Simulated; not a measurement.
# Charge state −1 of V_F in LiF (Fm-3m)

One charge state (−1) of a vacancy in LiF (Fm-3m), run in a cell of 96 host atoms with 1 F taken out.

Method: plane-wave PAW DFT, PBEsol; relaxation and single points of a defect supercell at fixed charge in a uniform background.

### Step 1. The starting structure

The cell holds 95 atoms: 48 Li and 47 F. Its edges and angles: a = 8.499 Å, b = 11.332 Å, c = 11.332 Å, α = 60.0°, β = 60.0°, γ = 60.0°. It derives from LiF (space group Fm-3m). Nearest the centre at fractional (0.500, 0.625, 0.375): Li90 at 2.00 Å, Li60 at 2.00 Å, Li58 at 2.00 Å, Li52 at 2.00 Å, Li82 at 2.00 Å, Li84 at 2.00 Å, F59 at 2.83 Å, F28 at 2.83 Å. The cell carries charge −1.

The host's dielectric constants go in as inputs: 2.09 for the electrons alone, 9.46 with the ions, from a response run on this crystal (DFPT, PBEsol) at that run's own cell.

The cell's shortest repeat is 8.5 Å.

### Step 2. Geometry, PBEsol

Each atom starts 0.05 Å or so off its site in a random direction: a symmetric start keeps its symmetry, and would miss off-centre moves and Jahn–Teller distortions. Forces are taken at one point at (¼, ¼, ¼). The cell holds 1 electron more than the neutral one, with a uniform background that keeps it neutral on the whole.

Input file qm1.relax/input.yaml:

```yaml
crystal:
  lattice:
    - [0.0, 6.00988155, 6.00988155]
    - [8.0131754, 0.0, 8.0131754]
    - [8.0131754, 8.0131754, 0.0]
  atoms:
    - { symbol: Li, position: [0.0, 0.0, 0.0] }
    - { symbol: F, position: [0.16666667, 0.125, 0.125] }
    - { symbol: Li, position: [0.0, 0.0, 0.25] }
[... 1 atom line left out ...]
    - { symbol: Li, position: [0.0, 0.0, 0.5] }
[... 5 atom lines left out ...]
    - { symbol: Li, position: [0.0, 0.25, 0.25] }
[... 1 atom line left out ...]
    - { symbol: Li, position: [0.0, 0.25, 0.5] }
    - { symbol: F, position: [0.16666667, 0.375, 0.625] }
[... 2 atom lines left out ...]
    - { symbol: Li, position: [0.0, 0.5, 0.0] }
[... 1 atom line left out ...]
    - { symbol: Li, position: [0.0, 0.5, 0.25] }
    - { symbol: F, position: [0.16666667, 0.625, 0.375] }
[... 1 atom line left out ...]
    - { symbol: F, position: [0.16666667, 0.625, 0.625] }
    - { symbol: Li, position: [0.0, 0.5, 0.75] }
[... 2 atom lines left out ...]
    - { symbol: F, position: [0.16666667, 0.875, 0.125] }
[... 1 atom line left out ...]
    - { symbol: F, position: [0.16666667, 0.875, 0.375] }
    - { symbol: Li, position: [0.0, 0.75, 0.5] }
    - { symbol: F, position: [0.16666667, 0.875, 0.625] }
[... 4 atom lines left out ...]
    - { symbol: Li, position: [0.33333333, 0.0, 0.25] }
[... 1 atom line left out ...]
    - { symbol: Li, position: [0.33333333, 0.0, 0.5] }
[... 6 atom lines left out ...]
    - { symbol: F, position: [0.5, 0.375, 0.375] }
    - { symbol: Li, position: [0.33333333, 0.25, 0.5] }
    - { symbol: F, position: [0.5, 0.375, 0.625] }
    - { symbol: Li, position: [0.33333333, 0.25, 0.75] }
[... 2 atom lines left out ...]
    - { symbol: F, position: [0.5, 0.625, 0.125] }
    - { symbol: Li, position: [0.33333333, 0.5, 0.25] }
    - { symbol: Li, position: [0.33333333, 0.5, 0.5] }
    - { symbol: F, position: [0.5, 0.625, 0.625] }
    - { symbol: Li, position: [0.33333333, 0.5, 0.75] }
[... 1 atom line left out ...]
    - { symbol: Li, position: [0.33333333, 0.75, 0.0] }
    - { symbol: F, position: [0.5, 0.875, 0.125] }
    - { symbol: Li, position: [0.33333333, 0.75, 0.25] }
    - { symbol: F, position: [0.5, 0.875, 0.375] }
    - { symbol: Li, position: [0.33333333, 0.75, 0.5] }
[... 1 atom line left out ...]
    - { symbol: Li, position: [0.33333333, 0.75, 0.75] }
[... 1 atom line left out ...]
    - { symbol: Li, position: [0.66666667, 0.0, 0.0] }
[... 8 atom lines left out ...]
    - { symbol: F, position: [0.83333333, 0.375, 0.125] }
[... 1 atom line left out ...]
    - { symbol: F, position: [0.83333333, 0.375, 0.375] }
    - { symbol: Li, position: [0.66666667, 0.25, 0.5] }
    - { symbol: F, position: [0.83333333, 0.375, 0.625] }
[... 3 atom lines left out ...]
    - { symbol: F, position: [0.83333333, 0.625, 0.125] }
    - { symbol: Li, position: [0.66666667, 0.5, 0.25] }
    - { symbol: F, position: [0.83333333, 0.625, 0.375] }
    - { symbol: Li, position: [0.66666667, 0.5, 0.5] }
[... 1 atom line left out ...]
    - { symbol: Li, position: [0.66666667, 0.5, 0.75] }
[... 1 atom line left out ...]
    - { symbol: Li, position: [0.66666667, 0.75, 0.0] }
    - { symbol: F, position: [0.83333333, 0.875, 0.125] }
    - { symbol: Li, position: [0.66666667, 0.75, 0.25] }
[... 1 atom line left out ...]
    - { symbol: Li, position: [0.66666667, 0.75, 0.5] }
[... 2 atom lines left out ...]
    - { symbol: F, position: [0.83333333, 0.875, 0.875] }
  host:
    repeats: [3, 4, 4]
    atoms:
      - { symbol: Li, position: [0.0, 0.0, 0.0] }
      - { symbol: F, position: [0.5, 0.5, 0.5] }
total_charge: -1
basis:
  ecutwfc: 420
  xc_grid: 2
hamiltonian:
  xc: pbesol
  pseudopotentials: { kind: paw, paw: { folder: soft_1 }, xc_functional: pbe }
kpoints:
  mp_grid: { grid: [1, 1, 1], shift: [0.25, 0.25, 0.25] }
scf:
  occupations: { method: fixed }
  max_iter: 60
output:
  forces: true
  charged_corrections:
    epsilon: 2.09
    static_epsilon: 9.46
    defect_position: [0.5, 0.625, 0.375]
relax:
  f_tol: 0.02
  max_steps: 80
  random_displacement: { amplitude: 0.05, seed: 1965 }
checkpoint:
  write: "../qm1.relax.run"
  compress: false
  write_wavefunctions: true
  write_every: 100000
```

Command:

```console
> dft run input.yaml --threads 4 --pin off --max-ram 7536MiB --backend cpu --events-out ev --progress --plain --runs-dir out
```

Numbers of over 12 decimals in the logs are rounded to 6 here.

The log of the run:

```text
[... repeated set-up lines and file paths are left out, and long positions are rounded to six places ...]
Engine: dft, aarch64-unknown-linux-gnu
Pseudopotentials: kind: paw
Pseudopotential: Li, paw, valence charge 3, recommended cutoff 420 eV (normal), soft_1/Li.paw
Pseudopotential: F, paw, valence charge 7, recommended cutoff 420 eV (normal), soft_1/F.paw
Functional definition: PBEsol
  exchange = pbesol_x
  correlation = pbesol_c
Crystal: 95 atoms, lattice volume = 771.801 Å³
Basis set: ecut = 420 eV, 15053 PW (Γ), exchange–correlation on 120×160×160 points (8 copies of the dense FFT grid, shifted against one another)
Bands: 332, of which v1, the nominal top of the filled ones, is band 237 counted from 1 (236 counted from 0)
Symmetry: 1 space group operations
k-points: 1
Non-local potential: Li, projectors of the file, l = 0: 3, l = 1: 2, l = 2: 1
Non-local potential: F, projectors of the file, l = 0: 2, l = 1: 2, l = 2: 1
PAW form: soft (Blöchl's): semilocal exchange-correlation on the pseudo side does not see the compensation charge
PAW frozen core: F, regenerated for the run's functional, and the local potential with it (the file was generated under x = pbe(κ = 0.804, μ = 0.219515), c = pbe(β = 0.066725))
PAW one-centre angular grid: Li, 110 points (default); XC on 64 Gauss nodes
PAW one-centre angular grid: F, 110 points (default); XC on 64 Gauss nodes
Initial density: superposition of atomic densities (chi_scale 0.1, normalization cell, long waves kept (reshape's long-wave potential 0.38 eV rms))
Initial wavefunctions: pseudopotential atomic-orbital guess
Functional: x = pbesol(κ = 0.804, μ = 0.123457), c = pbesol(β = 0.046)
SCF iter   1: F=—  HF=-47501.849900 eV  |F-HF|=—  |Δ(HF+E_count)|=         —  Δρ=6.86e-2  dr2=2.75e1  ethr=3.10e-3  ⟨swp⟩=5.0  Hψ=983  notcnv=0  defer=91
preconditioner: auto → Resta (q_TF=auto, 2.515 Å⁻¹)  ε∞=2.7  [insulator: Δε(μ)=4.240 eV  Ē_g=19.799 eV  n_scr=206 (ndim 8)  ℏωp=26.0 eV  f_vac=0.000  ε∞_Penn≈2.7]
SCF iter   2: F=—  HF=-47500.654547 eV  |F-HF|=—  |Δ(HF+E_count)|=    1.20e0  Δρ=3.46e-2  dr2=6.83e0  ethr=3.10e-3  ⟨swp⟩=3.0  Hψ=483  notcnv=0  defer=91
SCF iter   3: F=—  HF=-47501.104642 eV  |F-HF|=—  |Δ(HF+E_count)|=   4.50e-1  Δρ=1.39e-2  dr2=1.29e0  ethr=1.44e-3  ⟨swp⟩=3.0  Hψ=513  notcnv=0  defer=90
SCF iter   4: F=—  HF=-47501.062806 eV  |F-HF|=—  |Δ(HF+E_count)|=   4.18e-2  Δρ=2.14e-3  dr2=3.39e-2  ethr=2.73e-4  ⟨swp⟩=3.0  Hψ=552  notcnv=0  defer=92
SCF iter   5: F=—  HF=-47501.077605 eV  |F-HF|=—  |Δ(HF+E_count)|=   1.48e-2  Δρ=8.03e-4  dr2=9.70e-3  ethr=7.15e-6  ⟨swp⟩=2.0  Hψ=463  notcnv=0  defer=93
SCF iter   6: F=—  HF=-47501.077625 eV  |F-HF|=—  |Δ(HF+E_count)|=   2.02e-5  Δρ=2.59e-4  dr2=9.55e-4  ethr=2.05e-6  ⟨swp⟩=2.0  Hψ=349  notcnv=0  defer=93
SCF iter   7: F=—  HF=-47501.077486 eV  |F-HF|=—  |Δ(HF+E_count)|=   1.39e-4  Δρ=1.32e-4  dr2=1.83e-4  ethr=2.02e-7  ⟨swp⟩=3.0  Hψ=394  notcnv=0  defer=93
SCF iter   8: F=-47501.077466 eV  HF=-47501.077465 eV  |F-HF|=2.03e-7  |Δ(HF+E_count)|=   2.08e-5  Δρ=1.89e-5  dr2=2.47e-6  ethr=2.11e-9  ⟨swp⟩=2.0  Hψ=1013  notcnv=0
SCF 1 converged in 8 iterations: F = -47501.077466 eV  dr2 = 2.47e-6
  greatest PAW one-centre occupation: 1.000 electrons in one spin orbital (limit 2), on the Li atom at site 12 (counted from 0), in its partial waves of l = 0
relax step   1: F+E_penalty+E_count = -47501.07746557 eV  Δ(F+E_penalty+E_count) = +0.000e0 eV  max|allowed force component| = 8.684e-1 eV/Å  Δτ_max = 0.0000 Å  (8 SCF iters, dr2 threshold 1.00e-5 eV, accepted)
[... the SCF cycles and remarks between the steps are left out from here to the last step ...]
relax step   2: F+E_penalty+E_count = -47501.77014605 eV  Δ(F+E_penalty+E_count) = -6.927e-1 eV  max|allowed force component| = 4.466e-1 eV/Å  Δτ_max = 0.0784 Å  (5 SCF iters, dr2 threshold 4.71e-5 eV, accepted)
relax step   3: F+E_penalty+E_count = -47502.12286952 eV  Δ(F+E_penalty+E_count) = -3.527e-1 eV  max|allowed force component| = 1.632e-1 eV/Å  Δτ_max = 0.0665 Å  (5 SCF iters, dr2 threshold 1.25e-5 eV, accepted)
relax step   4: F+E_penalty+E_count = -47502.18182327 eV  Δ(F+E_penalty+E_count) = -5.895e-2 eV  max|allowed force component| = 1.520e-2 eV/Å  Δτ_max = 0.0428 Å  (6 SCF iters, dr2 threshold 3.55e-6 eV, accepted)
iter 1 solved again at ethr=1.35e-10 eV; its pass at ethr=3.10e-3 eV (dr2=6.38e-7 eV) is discarded
SCF iter   1: F=—  HF=-47502.182493 eV  |F-HF|=—  |Δ(HF+E_count)|=         —  Δρ=1.22e-5  dr2=6.32e-7  ethr=1.35e-10  ⟨swp⟩=1.0  Hψ=809  notcnv=0  defer=91
SCF iter   2: F=—  HF=-47502.181824 eV  |F-HF|=—  |Δ(HF+E_count)|=   6.69e-4  Δρ=3.31e-6  dr2=7.85e-8  ethr=2.11e-11  ⟨swp⟩=2.0  Hψ=919  notcnv=0
SCF iter   3: F=-47502.181824 eV  HF=-47502.181824 eV  |F-HF|=1.52e-8  |Δ(HF+E_count)|=   3.07e-8  Δρ=1.96e-6  dr2=3.14e-8  ethr=1.66e-11  ⟨swp⟩=1.0  Hψ=719  notcnv=0
SCF 5 converged in 3 iterations: F = -47502.181824 eV  dr2 = 3.14e-8
relax step   5: F+E_penalty+E_count = -47502.18182358 eV  Δ(F+E_penalty+E_count) = -3.101e-7 eV  max|allowed force component| = 1.516e-2 eV/Å  Δτ_max = 0.0000 Å  (3 SCF iters, accepted)
NSCF: frozen V_eff on 1 k-points
the band table was solved once a step of the walk had ended and its energy, with any forces and stress, was formed, with the checks that follow a solve (1492 applications of the Hamiltonian). They found nothing against the state; [...]
SCF converged after 3 iterations
Free energy (F): -47502.181824 eV
Harris-Foulkes:  -47502.181824 eV  (|F-HF|=1.52e-8)
Internal energy: -47502.181824 eV  (E = F + TS)
E sigma→0 (E₀):  -47502.181824 eV
Fermi energy:    7.899101 eV
--- Per-component energies (eV) ---
  E_band       = -5598.519061
  E_kinetic    = 10166.500134
  E_local      = -31190.777145  (includes V_loc(G=0)·N_el)
  E_nonlocal   = 3185.733578
  E_hartree    = 10846.436571
  E_xc         = -4051.610875
  E_vxc        = -5234.422837  (∫ρ·V_xc dr)
  E_paw        = -10406.543103  (= ΣΔE_a)
  E_vpaw       = -4218.472326  (= ΣTr[D̂ρ^β])
  E_aug_tail   = 0.046150  (compensation charges beyond the density's cutoff)
  E_ewald      = -26053.961939
  E_core_change = 1.994805  (= ΣΔE_core)
  E_smearing   = -0.000000  (= −TS)
  E_closure    = -0.000000  (closes the sum)
  E_deformation_potential = -15.665606  (in the stress; not in F)
  Σ components = -47502.181824   (vs F -47502.181824, Δ=0.00e0)
--- Forces (eV/Å), atoms counted from 1 ---
  atom   1  Li     0.00179288    -0.00185460    -0.00094399
  atom   2  F     -0.00215630    -0.00177560     0.00335549
  [... 25 atoms left out ...]
  atom  28  F     -0.00155404    -0.00222319    -0.00373815
  [... 17 atoms left out ...]
  atom  46  F     -0.00212101    -0.00113249    -0.00049748
  [... 5 atoms left out ...]
  atom  52  Li    -0.00044930    -0.00439879    -0.01516396
  [... 4 atoms left out ...]
  atom  57  F      0.00140459    -0.00345706     0.00331671
  atom  58  Li     0.00124050    -0.01079345    -0.00694936
  atom  59  F      0.00239207     0.00323675     0.00499797
  atom  60  Li     0.01116682    -0.00072876    -0.00426831
  [... 21 atoms left out ...]
  atom  82  Li    -0.01432705     0.00229983     0.00149006
  [... 1 atom left out ...]
  atom  84  Li     0.00043344     0.00949812     0.00299963
  [... 5 atoms left out ...]
  atom  90  Li     0.00137204     0.00298781     0.00974100
  [... 5 atoms left out ...]
  max |Σ_I F_I| component: 8.77e-5 eV/Å
--- Charged-cell corrections in eV (Makov–Payne, q = -1.000 e, ε = 9.460) ---
  F (periodic)     = -47502.181824  (uncorrected; the corrections below are reported, never added to it)
  E_corr1          = +0.236387  (monopole, q²α_M/2εL)
  F Makov-Payne    = -47501.945437  (F + E_corr1; no measured alignment; for a localised charge, not one spread in a band: unchecked)
  no potential alignment in this run, which stands beside a crystal: run the host's input off dft write-host-input, and read the two finished runs by dft place-levels (neither reads a slab, a wire or a sheet, whose cell leaves a vacuum)
--- Band table (eV) ---
  k-point 0: bands = ["-39.4044", "-39.3819", "-39.3807", "-39.3768", [... 324 left out ...] "18.5965", "18.6261", "18.7041", "18.7172"]
--- Relaxed structure (5 steps of the walk, 5 accepted, 0 SCFs on fresh bases) ---
  F+E_penalty+E_count = -47502.18182358 eV   max|allowed force component| = 1.516e-2 eV/Å
  atoms:
    - { symbol: Li, position: [9.593769496197001e-5, -0.000672, 0.000643] }
    - { symbol: F, position: [0.165411, 0.126513, 0.124279] }
    [... 25 atoms left out ...]
    - { symbol: F, position: [0.156567, 0.882934, 0.374956] }
    [... 17 atoms left out ...]
    - { symbol: F, position: [0.500006, 0.367609, 0.632601] }
    [... 5 atoms left out ...]
    - { symbol: Li, position: [0.339920, 0.505855, 0.494470] }
    [... 4 atoms left out ...]
    - { symbol: F, position: [0.499971, 0.882687, 0.117348] }
    - { symbol: Li, position: [0.340049, 0.744851, 0.255221] }
    - { symbol: F, position: [0.500134, 0.882199, 0.374883] }
    - { symbol: Li, position: [0.339970, 0.745582, 0.494981] }
    [... 21 atoms left out ...]
    - { symbol: Li, position: [0.660052, 0.505095, 0.254708] }
    [... 1 atom left out ...]
    - { symbol: Li, position: [0.660262, 0.505698, 0.494475] }
    [... 5 atoms left out ...]
    - { symbol: Li, position: [0.660350, 0.744648, 0.255332] }
    [... 5 atoms left out ...]
```

Elapsed: 60 s, on 4 threads of Arm Neoverse V1, shared host; peak memory 1.8 GiB; 3.7 min of CPU time.

Step by step:

| step | energy less that of the first step (eV) | largest force component (eV/Å) |
| --- | --- | --- |
| 1 | 0.0000 | 0.8684 |
| 2 | -0.6927 | 0.4466 |
| 3 | -1.0454 | 0.1632 |
| 4 | -1.1044 | 0.0152 |
| 5 | -1.1044 | 0.0152 |

The atoms that moved most (Å, from the sites as typed, ahead of the random displacement):

| atom | dx | dy | dz | length |
| --- | --- | --- | --- | --- |
| F75 | -0.063 | 0.061 | -0.001 | 0.088 |
| F81 | -0.063 | -0.001 | 0.060 | 0.087 |
| F28 | 0.062 | -0.060 | 0.001 | 0.087 |
| F22 | 0.063 | 0.001 | -0.060 | 0.087 |
| F46 | 0.001 | 0.062 | -0.061 | 0.086 |
| F57 | -0.001 | -0.061 | 0.060 | 0.085 |
| Li52 | 0.002 | -0.004 | 0.085 | 0.085 |
| Li58 | 0.000 | 0.083 | -0.002 | 0.083 |

The largest force component ends at 0.0152 eV/Å, within the tolerance of 0.02 eV/Å. The energy fell by 1.10 eV, counted from the randomly displaced start.

Neighbours of the ideal centre at the end:

| atom | distance (Å) |
| --- | --- |
| Li52 | 1.917 |
| Li84 | 1.921 |
| Li58 | 1.921 |
| Li90 | 1.922 |
| Li82 | 1.925 |
| Li60 | 1.928 |
| F20 | 2.897 |
| F83 | 2.898 |
| F44 | 2.912 |
| F50 | 2.914 |
| F53 | 2.914 |
| F59 | 2.915 |
| F46 | 2.918 |
| F22 | 2.920 |
| F75 | 2.920 |
| F57 | 2.920 |

[end of part 1 of 2]

[Logs are printed without paths, hosts, clocks, repeated set-up lines and the standing remarks that a program may print on its own settings, such as how far it seeks lower states.]

[Hosts, paths, dates, database ids (printed as entryN), source tags and the programs' standing remarks are cut or masked in the printed files.]

[A defect's name tells the site on which it was built; relaxed atoms can leave that site.]

[For some hosts the program warned that the k-mesh of the response run may be too coarse for force constants and the static dielectric constant; such warnings are not shown here.]
